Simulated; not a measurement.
## Trilayer GeS: surface electronic structure

How far below the vacuum do the levels of trilayer GeS lie, and where along the normal do they sit?

Calculated with an electronic-structure code; DFT, LDA, plane-wave PAW, default files, scalar-relativistic.

## (1) Starting point

It takes space group Pnma (No. 62, orthorhombic). The conventional cell has a = 10.481 Å, b = 3.646 Å, c = 4.299 Å, α = 90.00°, β = 90.00°, γ = 90.00°. Nearest to Ge lie 3 S at 2.44 to 2.45 Å. Nearest to S lie 3 Ge at 2.44 to 2.45 Å. Farther neighbours and most contacts between anions are not listed.

## (2) The crystal that the slab is cut from

The crystal itself, as given and without relaxation, is the reference for what the surface changes.

Contents of input.yaml:

```yaml
crystal:
  lattice:
    - [10.481, 0.0, 0.0]
    - [0.0, 3.646, 0.0]
    - [0.0, 0.0, 4.299]
  atoms:
    - { symbol: Ge, position: [0.8779, 0.75, 0.8723] }
    - { symbol: Ge, position: [0.6221, 0.25, 0.3723] }
    - { symbol: Ge, position: [0.3779, 0.75, 0.6277] }
    - { symbol: Ge, position: [0.1221, 0.25, 0.1277] }
    - { symbol: S, position: [0.1505, 0.75, 0.4977] }
    - { symbol: S, position: [0.3495, 0.25, 0.9977] }
    - { symbol: S, position: [0.6505, 0.75, 0.0023] }
    - { symbol: S, position: [0.8495, 0.25, 0.5023] }
kpoints:
  mp_grid: { grid: [4, 8, 6] }
scf:
  occupations: { method: fermi_dirac, width: 0.02 }
  n_extra_bands: 12
hamiltonian:
  xc: lda
  pseudopotentials: { kind: paw }
output:
  forces: true
  stress: true
  dos:
    projected: true
    de: 0.05
    e_range: [-30, 12]
    nscf_kmesh: { grid: [4, 12, 10] }
```

Command:

```sh
> dft run input.yaml --threads 4 --pin off --max-ram 14336MiB --backend cpu --events-out ev --progress --plain --runs-dir out
```

Numbers of over 12 decimals in the logs are rounded to 6 here.

The log of the run:

```text
scf.n_extra_bands = 12 over 40 filled bands (N_el = 80.0): the run solves 52 bands
Engine: dft, aarch64-unknown-linux-gnu
Pseudopotentials: kind: paw
Pseudopotential: Ge, paw, valence charge 14, recommended cutoff 420 eV (normal), Ge.paw
Pseudopotential: S, paw, valence charge 6, recommended cutoff 420 eV (normal), S.paw
Functional definition: SPW92
  exchange = slater_x
  correlation = pw_c
Crystal: 8 atoms, lattice volume = 164.281 Å³
Basis set: ecut = 420 eV, 3225 PW (Γ)
Bands: 52, of which v1, the nominal top of the filled ones, is band 40 counted from 1 (39 counted from 0)
Symmetry: 8 space group operations
Space group: Pnma (ITA 62), of the structure as read, at distance tolerance 5.5e-5 Å
k-points: 60 of 192
Non-local potential: Ge, projectors of the file, l = 0: 2, l = 1: 2, l = 2: 3, l = 3: 1
Non-local potential: S, projectors of the file, l = 0: 2, l = 1: 2, l = 2: 2
PAW form: soft (Blöchl's): semilocal exchange-correlation on the pseudo side does not see the compensation charge
PAW frozen core: Ge, regenerated for the run's functional, and the local potential with it (the file was generated under x = pbe(κ = 0.804, μ = 0.219515), c = pbe(β = 0.066725))
PAW frozen core: S, regenerated for the run's functional, and the local potential with it (the file was generated under x = pbe(κ = 0.804, μ = 0.219515), c = pbe(β = 0.066725))
PAW one-centre angular grid: Ge, 590 points (default); XC on 64 Gauss nodes
PAW one-centre angular grid: S, 110 points (default); XC on 64 Gauss nodes
Initial density: superposition of atomic densities (neutral atoms: chi_scale 0, normalization atom), corrected by the library's trained network
Initial wavefunctions: pseudopotential atomic-orbital guess
Functional: x = slater, c = lda
SCF iter   1: F=—  HF=-20343.346949 eV  |F-HF|=—  |Δ(HF+E_count)|=         —  Δρ=6.66e-3  dr2=1.09e-1  ethr=1.77e-3  ⟨swp⟩=6.2  Hψ=11951  notcnv=0  defer=2
preconditioner: auto → Resta (q_TF=auto, 2.420 Å⁻¹)  ε∞=2.9  [insulator: Δε(μ)=0.962 eV  Ē_g=18.921 eV  σ=0.020 eV  W_gap=1.00  n_scr=44 (ndim 8)  ℏωp=25.9 eV  f_vac=0.000  D(μ)=0.00/eV (n_scr^D=0)  ε∞_Penn≈2.9]
SCF iter   2: F=—  HF=-20343.322425 eV  |F-HF|=—  |Δ(HF+E_count)|=   2.45e-2  Δρ=3.68e-3  dr2=3.44e-2  ethr=1.36e-4  ⟨swp⟩=1.4  Hψ=3704  notcnv=0  defer=236
SCF iter   3: F=—  HF=-20343.312965 eV  |F-HF|=—  |Δ(HF+E_count)|=   9.46e-3  Δρ=6.18e-4  dr2=4.35e-4  ethr=4.30e-5  ⟨swp⟩=2.6  Hψ=4220  notcnv=0  defer=325
SCF iter   4: F=—  HF=-20343.312411 eV  |F-HF|=—  |Δ(HF+E_count)|=   5.54e-4  Δρ=2.01e-4  dr2=4.12e-5  ethr=5.44e-7  ⟨swp⟩=2.0  Hψ=5195  notcnv=0  defer=325
SCF iter   5: F=—  HF=-20343.312407 eV  |F-HF|=—  |Δ(HF+E_count)|=   3.93e-6  Δρ=3.96e-5  dr2=1.49e-6  ethr=5.15e-8  ⟨swp⟩=2.0  Hψ=5195  notcnv=0  defer=325
SCF iter   6: F=-20343.312407 eV  HF=-20343.312407 eV  |F-HF|=4.94e-9  |Δ(HF+E_count)|=   3.25e-7  Δρ=7.54e-6  dr2=7.08e-8  ethr=1.25e-10  ⟨swp⟩=8.8  Hψ=13087  notcnv=0
SCF 1 converged in 6 iterations: F = -20343.312407 eV  dr2 = 7.08e-8
  greatest PAW one-centre occupation: 0.999 electrons in one spin orbital (limit 2), on the Ge atom at site 3 (counted from 0), in its partial waves of l = 2
NSCF: frozen V_eff on 126 k-points
SCF converged after 6 iterations
Free energy (F): -20343.312407 eV
Harris-Foulkes:  -20343.312407 eV  (|F-HF|=4.94e-9)
Internal energy: -20343.312407 eV  (E = F + TS)
E sigma→0 (E₀):  -20343.312407 eV
Fermi energy:    7.802110 eV
--- Per-component energies (eV) ---
  E_band       = -625.174049
  E_kinetic    = 867.220486
  E_local      = -10285.001230  (includes V_loc(G=0)·N_el)
  E_nonlocal   = 1788.051301
  E_hartree    = 4434.242780
  E_xc         = -684.562023
  E_vxc        = -609.148676  (∫ρ·V_xc dr)
  E_paw        = -10021.434544  (= ΣΔE_a)
  E_vpaw       = -1254.785332  (= ΣTr[D̂ρ^β])
  E_aug_tail   = 0.001265  (compensation charges beyond the density's cutoff)
  E_ewald      = -6450.076537
  E_core_change = 8.246095  (= ΣΔE_core)
  E_smearing   = -0.000000  (= −TS)
  E_closure    = -0.000000  (closes the sum)
  Σ components = -20343.312407   (vs F -20343.312407, Δ=0.00e0)
--- Forces (eV/Å), atoms counted from 1 ---
  atom   1  Ge    -0.04416829     0.00000000    -0.01109995
  atom   2  Ge     0.04416829     0.00000000    -0.01109995
  atom   3  Ge    -0.04416829    -0.00000000     0.01109995
  atom   4  Ge     0.04416829    -0.00000000     0.01109995
  atom   5  S      0.02879736     0.00000000     0.00706166
  atom   6  S     -0.02879736     0.00000000     0.00706166
  atom   7  S      0.02879736    -0.00000000    -0.00706166
  atom   8  S     -0.02879736    -0.00000000    -0.00706166
  max |Σ_I F_I| component: 6.94e-18 eV/Å
--- Stress (GPa, compression-positive) ---
       -2.805841       0.000000       0.000000
        0.000000      -2.571336      -0.000000
        0.000000      -0.000000      -2.628491
  P = ⅓ Tr σ = -2.6686 GPa (-26.686 kbar)
--- Band table (eV; the first three rows and the last of 60) ---
  k-point 0: bands = [... 36 lower, 5.6591, 6.4192, 6.4516, 7.2778, 8.3199, 9.7751, 9.9608, 10.2301, ... 8 higher]
  k-point 1: bands = [... 36 lower, 5.7204, 5.9756, 6.8526, 7.1717, 8.4523, 9.5676, 9.9894, 10.0689, ... 8 higher]
  k-point 2: bands = [... 36 lower, 5.6890, 6.8185, 6.8596, 7.2405, 8.7475, 9.0928, 9.3196, 9.7738, ... 8 higher]
  k-point 59: bands = [... 36 lower, 5.8519, 5.8519, 5.8519, 5.8519, 10.0415, 10.0415, 10.0415, 10.0415, ... 8 higher]
```

The job ended after 19 s (4 threads of Arm Neoverse V2, shared host; peak memory 0.79 GiB).

Numbers from this step:

| Quantity | Value |
| --- | --- |
| free energy | -20343.3124 eV |
| Fermi energy | 7.802 eV |
| symmetry operations | 8 |
| pressure | -2.669 GPa |
| gap on the k-mesh | 1.042 eV |
| zero of energy | valence-band maximum |
| share of occupied states in no projected shell | 0.0035 of the occupied states in the window |

The DOS has structure finer than the step of the table below, so its rows give means over 2 eV, whole bins alone (the curve runs from -25.9 to 3.75 eV). Peaks (eV: height): total -24.4: 400; S 3p -3.5: 3.63, -2.7: 4.10, -2.2: 5.14, -1.1: 3.80; Ge 4p -4.0: 1.63, -1.1: 1.62, 2.8: 4.04, 3.6: 4.07; Ge 4s -12.8: 0.493, -8.1: 3.15, -7.5: 1.89, -0.5: 1.10; S 3s -12.5: 7.17.

The DOS by E, zero at the valence-band maximum; means over each step; values in states/eV/cell:

```csv
E (eV),total,S 3p,Ge 4p,Ge 4s,S 3s,Ge 3d
-24,20.0,0.00732,0.00144,1.4e-4,0.00475,20.0
-22,0,0,0,0,0,0
-20,0,0,0,0,0,0
-18,0,0,0,0,0,0
-16,0,0,0,0,0,0
-14,1.68,0.0473,0.298,0.278,1.05,0.00111
-12,2.32,0.0328,0.345,0.142,1.80,0.00391
-10,4.6e-4,1.6e-4,2.2e-5,2.7e-4,1.4e-5,0
-8,3.25,0.967,0.183,1.82,0.268,9.2e-4
-6,1.13,0.412,0.206,0.353,0.150,4.1e-4
-4,4.62,2.88,1.42,0.187,0.0974,0.00273
-2,5.27,3.46,1.22,0.438,0.0797,0.00273
0,1.74,0.997,0.316,0.377,0.0181,4.3e-4
2,3.72,0.780,2.18,0.202,0.264,6.3e-4
```

Recipe: projected DOS times atomic cross section and asymmetry factor (unpolarised light, 60° from the beam), occupied states only, Fermi edge at 300 K, a Lorentzian width of 0.05 eV growing by 0 eV per eV of binding energy, and a resolution of 0.45 eV. Curves are cut 10 eV under the photon energy, above any shell that the free atom's threshold puts out of reach, or at the lower edge of the window: 11.2 eV at 21.2 eV, 26 eV at 100 eV, 26 eV at 150 eV, 26 eV at 1486.7 eV and 26 eV at 9251.7 eV. Matrix elements of the solid and inelastic losses aren't modelled, nor non-dipole terms, which matter above 3 keV.

How the area divides among the shells (%):

```csv
shell,21.2 eV,100 eV,150 eV,1486.7 eV,9251.7 eV
Ge 4s,0.1,1.1,0.8,5.8,41.8
Ge 4p,20.7,0.4,0.4,3.1,6.3
Ge 3d,0.0,89.0,92.2,79.2,22.7
S 3s,0.0,2.6,1.8,7.4,26.2
S 3p,79.2,7.0,4.8,4.6,3.0
```

## (3) Relaxation

System of this step: GeS. The cell holds 12 atoms: 6 Ge and 6 S. Its edges and angles: a = 3.646 Å, b = 4.299 Å, c = 28.162 Å, α = 90.0°, β = 90.0°, γ = 90.0°. It derives from GeS. How the cell was made: sheets cut from a layered crystal; 3 sheets. Regions: L1, 2 atoms (1 S and 1 Ge); L2, 2 atoms (1 Ge and 1 S); L3, 2 atoms (1 S and 1 Ge); mid, 2 atoms (1 S and 1 Ge); rest, 4 atoms (2 Ge and 2 S). Vacuum lies along c.

Levels and vacuum steps follow bond lengths, so the atoms are relaxed first. A dispersion term is on, which sets the spacing of the sheets. Its parameters are those fitted for PBE, a rough choice beside LDA, which binds strongly by itself.

Contents of input.yaml:

```yaml
crystal:
  lattice:
    - [3.646, 0.0, 0.0]
    - [0.0, 4.299, 0.0]
    - [0.0, 0.0, 28.1620398]
  atoms:
    - { symbol: Ge, position: [0.75, 0.6277, 0.733684064] }
    - { symbol: S, position: [0.25, 0.9977, 0.723114503] }
    - { symbol: S, position: [0.75, 0.4977, 0.649053141] }
    - { symbol: Ge, position: [0.25, 0.1277, 0.63848358] }
    - { symbol: Ge, position: [0.75, 0.8723, 0.547600242] }
    - { symbol: S, position: [0.25, 0.5023, 0.537030681] }
    - { symbol: S, position: [0.75, 0.0023, 0.462969319] }
    - { symbol: Ge, position: [0.25, 0.3723, 0.452399758] }
    - { symbol: Ge, position: [0.75, 0.6277, 0.36151642] }
    - { symbol: S, position: [0.25, 0.9977, 0.350946859] }
    - { symbol: S, position: [0.75, 0.4977, 0.276885497] }
    - { symbol: Ge, position: [0.25, 0.1277, 0.266315936] }
kpoints:
  mp_grid: { grid: [6, 6, 1] }
scf:
  occupations: { method: fermi_dirac, width: 0.02 }
  n_extra_bands: 11
hamiltonian:
  xc: lda
  pseudopotentials: { kind: paw }
  dispersion: d3bj
output:
  forces: true
  write_potential: true
  volumetric_format: []
relax:
  f_tol: 0.03
  max_steps: 45
```

The log of the run:

```text
Warning: the engine holds no damping parameters fitted to this dispersion correction and functional, so the run takes those fitted to pbe (hamiltonian.dispersion, under Limitations)
[...]
Crystal: 12 atoms, lattice volume = 441.416 Å³
Basis set: ecut = 420 eV, 8617 PW (Γ)
Bands: 71, of which v1, the nominal top of the filled ones, is band 60 counted from 1 (59 counted from 0)
Symmetry: 4 space group operations
[...]
k-points: 16 of 36 (time reversal used)
[...]
SCF iter   1: F=—  HF=-30517.995320 eV  |F-HF|=—  |Δ(HF+E_count)|=         —  Δρ=4.88e-3  dr2=1.73e-1  ethr=1.77e-3  ⟨swp⟩=6.9  Hψ=4366  notcnv=0  defer=1
[...]
SCF iter   6: F=-30517.947542 eV  HF=-30517.947542 eV  |F-HF|=1.96e-7  |Δ(HF+E_count)|=   1.78e-6  Δρ=3.11e-5  dr2=4.61e-6  ethr=1.87e-8  ⟨swp⟩=11.0  Hψ=10332  notcnv=0
WARN: dispersion: an atom stands within reach of a switch of its C6 between two reference coordination numbers of its element: through that C6 alone, e_disp changes by 0.025 eV or more while the distances to its neighbours run over a stretch of 0.05 Å that contains this geometry (sites counted from 0 in the run's list of atoms or, in a supercell that it derives, in that cell's: here a list of 12) — site 3 (Ge): coordination number 3.471 (about 3.26 to 3.68 with every neighbour 0.05 Å farther or nearer), switch near 3.408 between the references 3.897 (weight 0.62) and 2.919 (weight 0.38), e_disp changing by some 0.03 eV; [rest of the remark cut]
SCF 1 converged in 6 iterations: F = -30517.947542 eV  dr2 = 4.61e-6
[...]
relax step   1: F+E_penalty+E_count = -30517.94754162 eV  Δ(F+E_penalty+E_count) = +0.000e0 eV  max|allowed force component| = 4.561e-1 eV/Å  Δτ_max = 0.0000 Å  (6 SCF iters, dr2 threshold 2.25e-5 eV, accepted)
[...]
iter 1 solved again at ethr=9.67e-5 eV; its pass at ethr=3.10e-3 eV (dr2=1.16e-1 eV) is discarded
[...]
SCF iter   6: F=-30518.030783 eV  HF=-30518.030787 eV  |F-HF|=4.03e-6  |Δ(HF+E_count)|=   3.93e-7  Δρ=3.46e-5  dr2=8.29e-6  ethr=1.08e-8  ⟨swp⟩=11.4  Hψ=10407  notcnv=0
[...]
SCF 2 converged in 6 iterations: F = -30518.030783 eV  dr2 = 8.29e-6
[...]
relax step   2: F+E_penalty+E_count = -30518.03078344 eV  Δ(F+E_penalty+E_count) = -8.324e-2 eV  max|allowed force component| = 1.627e-1 eV/Å  Δτ_max = 0.1933 Å  (6 SCF iters, dr2 threshold 1.30e-5 eV, accepted)
SCF iter   1: F=—  HF=-30518.104167 eV  |F-HF|=—  |Δ(HF+E_count)|=         —  Δρ=7.43e-3  dr2=1.56e-1  ethr=1.27e-3  ⟨swp⟩=6.1  Hψ=3205  notcnv=0  defer=42
[...]
SCF iter   7: F=-30518.072239 eV  HF=-30518.072239 eV  |F-HF|=7.30e-8  |Δ(HF+E_count)|=   3.20e-7  Δρ=1.30e-5  dr2=7.95e-7  ethr=1.38e-9  ⟨swp⟩=9.6  Hψ=9520  notcnv=0
SCF 3 converged in 7 iterations: F = -30518.072239 eV  dr2 = 7.95e-7
relax step   3: F+E_penalty+E_count = -30518.07223938 eV  Δ(F+E_penalty+E_count) = -4.146e-2 eV  max|allowed force component| = 1.519e-1 eV/Å  Δτ_max = 0.1961 Å  (7 SCF iters, dr2 threshold 1.65e-6 eV, accepted)
[...]
relax step   4: F+E_penalty+E_count = -30518.08429777 eV  Δ(F+E_penalty+E_count) = -1.206e-2 eV  max|allowed force component| = 8.330e-2 eV/Å  Δτ_max = 0.1002 Å  (6 SCF iters, dr2 threshold 2.94e-6 eV, accepted)
[...]
relax step   5: F+E_penalty+E_count = -30518.09176971 eV  Δ(F+E_penalty+E_count) = -7.472e-3 eV  max|allowed force component| = 6.139e-2 eV/Å  Δτ_max = 0.0413 Å  (6 SCF iters, dr2 threshold 2.09e-6 eV, accepted)
[...]
relax step   6: F+E_penalty+E_count = -30518.09466612 eV  Δ(F+E_penalty+E_count) = -2.896e-3 eV  max|allowed force component| = 1.096e-2 eV/Å  Δτ_max = 0.0412 Å  (6 SCF iters, dr2 threshold 1.13e-6 eV, accepted)
[...]
SCF iter   2: F=-30518.094666 eV  HF=-30518.094666 eV  |F-HF|=2.85e-8  |Δ(HF+E_count)|=   1.92e-8  Δρ=4.22e-6  dr2=9.53e-8  ethr=8.33e-11  ⟨swp⟩=8.0  Hψ=8232  notcnv=0
SCF 7 converged in 2 iterations: F = -30518.094666 eV  dr2 = 9.53e-8
relax step   7: F+E_penalty+E_count = -30518.09466628 eV  Δ(F+E_penalty+E_count) = -1.645e-7 eV  max|allowed force component| = 1.092e-2 eV/Å  Δτ_max = 0.0000 Å  (2 SCF iters, accepted)
NSCF: frozen V_eff on 16 k-points
the band table was solved once a step of the walk had ended and its energy, with any forces and stress, was formed, with the checks that follow a solve (5505 applications of the Hamiltonian). They found nothing against the state; the energy, forces and stress were not computed again (output.eigenvalues in the input reference)
WARN: The output density's exchange-correlation potential varies sharply where the density is thin. Do not read a vacuum level from v_tot or v_xc, or from such a field of the output density. On a cell that repeats whose density bears no net charge and no dipole along the vacuum's axis use v_es (v_loc + v_h of the components); under efield.dipole_correction with no amplitude use v_es + v_field, which holds any externa [...]
SCF converged after 2 iterations
Free energy (F): -30518.094666 eV
[...]
Internal energy: -30518.094666 eV  (E = F + TS)
E sigma→0 (E₀):  -30518.094666 eV
Fermi energy:    2.430921 eV
[...]
--- Forces (eV/Å), atoms counted from 1 ---
  atom   1  Ge    -0.00000000    -0.00078226     0.00785925
  atom   2  S      0.00000000     0.00251471    -0.00082668
  atom   3  S      0.00000000     0.00302625     0.00856595
  atom   4  Ge    -0.00000000    -0.00494378    -0.00151506
  atom   5  Ge     0.00000000     0.01092019    -0.00993289
  atom   6  S     -0.00000000    -0.01071921    -0.00069360
  atom   7  S     -0.00000000    -0.01071921     0.00069360
  atom   8  Ge     0.00000000     0.01092019     0.00993289
  atom   9  Ge    -0.00000000    -0.00494378     0.00151506
  atom  10  S      0.00000000     0.00302625    -0.00856595
  atom  11  S      0.00000000     0.00251471     0.00082668
  atom  12  Ge    -0.00000000    -0.00078226    -0.00785925
  max |Σ_I F_I| component: 3.18e-5 eV/Å
--- Band table (eV; the first three rows and the last of 16) ---
  k-point 0: bands = [... 56 lower, 0.7146, 0.9253, 1.4866, 1.7281, 3.4284, 4.0538, 4.1970, 4.2658, ... 7 higher]
  k-point 1: bands = [... 56 lower, 0.7222, 0.9921, 1.3998, 1.6442, 3.5126, 4.0329, 4.2600, 4.3343, ... 7 higher]
  k-point 2: bands = [... 56 lower, 1.2936, 1.3001, 1.5280, 1.7050, 3.2270, 3.6175, 3.8816, 4.0085, ... 7 higher]
  k-point 15: bands = [... 56 lower, 0.5245, 0.5245, 0.6470, 0.6470, 4.8757, 4.8757, 4.9887, 4.9887, ... 7 higher]
--- Relaxed structure (7 steps of the walk, 7 accepted, 0 SCFs on fresh bases) ---
  F+E_penalty+E_count = -30518.09466628 eV   max|allowed force component| = 1.092e-2 eV/Å
  atoms:
    - { symbol: Ge, position: [0.750000, 0.625529, 0.717696] }
    - { symbol: S, position: [0.250000, 0.996444, 0.708338] }
    - { symbol: S, position: [0.750000, 0.499125, 0.635526] }
    - { symbol: Ge, position: [0.250000, 0.130360, 0.624961] }
    - { symbol: Ge, position: [0.750000, 0.866813, 0.548238] }
    - { symbol: S, position: [0.250000, 0.507129, 0.535394] }
    - { symbol: S, position: [0.750000, 0.0071289, 0.464606] }
    - { symbol: Ge, position: [0.250000, 0.366813, 0.451762] }
    - { symbol: Ge, position: [0.750000, 0.630360, 0.375039] }
    - { symbol: S, position: [0.250000, 0.999125, 0.364474] }
    - { symbol: S, position: [0.750000, 0.496444, 0.291662] }
    - { symbol: Ge, position: [0.250000, 0.125529, 0.282304] }
```

It took 66 s on 4 threads; peak memory 1 GiB.

The steps of the relaxation:

```csv
step,energy less that of the first step (eV),largest force component (eV/Å)
1,0.0000,0.4561
2,-0.0832,0.1627
3,-0.1247,0.1519
4,-0.1368,0.0833
5,-0.1442,0.0614
6,-0.1471,0.0110
7,-0.1471,0.0109
```

The run keeps the 4 symmetry operations that it works with, so distortions that break them were not tested.

The atoms that moved most (Å):

```csv
atom,dx,dy,dz,length
Ge1,0.000,-0.009,-0.450,0.450
Ge12,0.000,-0.009,0.450,0.450
S2,0.000,-0.005,-0.416,0.416
S11,0.000,-0.005,0.416,0.416
S10,0.000,0.006,0.381,0.381
S3,0.000,0.006,-0.381,0.381
Ge9,0.000,0.011,0.381,0.381
Ge4,0.000,0.011,-0.381,0.381
```

A gap read on the k-mesh alone can miss the band edges.

This step gave:

```
free energy                                                         : -30518.0947 eV
Fermi energy                                                        : 2.431 eV
symmetry operations                                                 : 4
gap on the k-mesh                                                   : 1.404 eV
ionisation potential, upper face                                    : 5.205 eV
upper vacuum level less the lowest empty level (Kohn–Sham affinity) : 3.801 eV
ionisation potential, lower face                                    : 5.205 eV
```

The relaxation ends 12 meV an atom lower, with a largest force component of 0.011 eV/Å.

[end of part 1 of 3]

[Logs are printed without paths, hosts, clocks, repeated set-up lines and the standing remarks that a program may print on its own settings, such as how far it seeks lower states.]

[Hosts, paths, dates, database ids (printed as entryN), source tags and the programs' standing remarks are cut or masked in the printed files.]

[Maps of the electrostatic potential energy from the program leave out the sawtooth potential of an applied field or a dipole correction, so their vacuum need not be flat; work functions include it.]
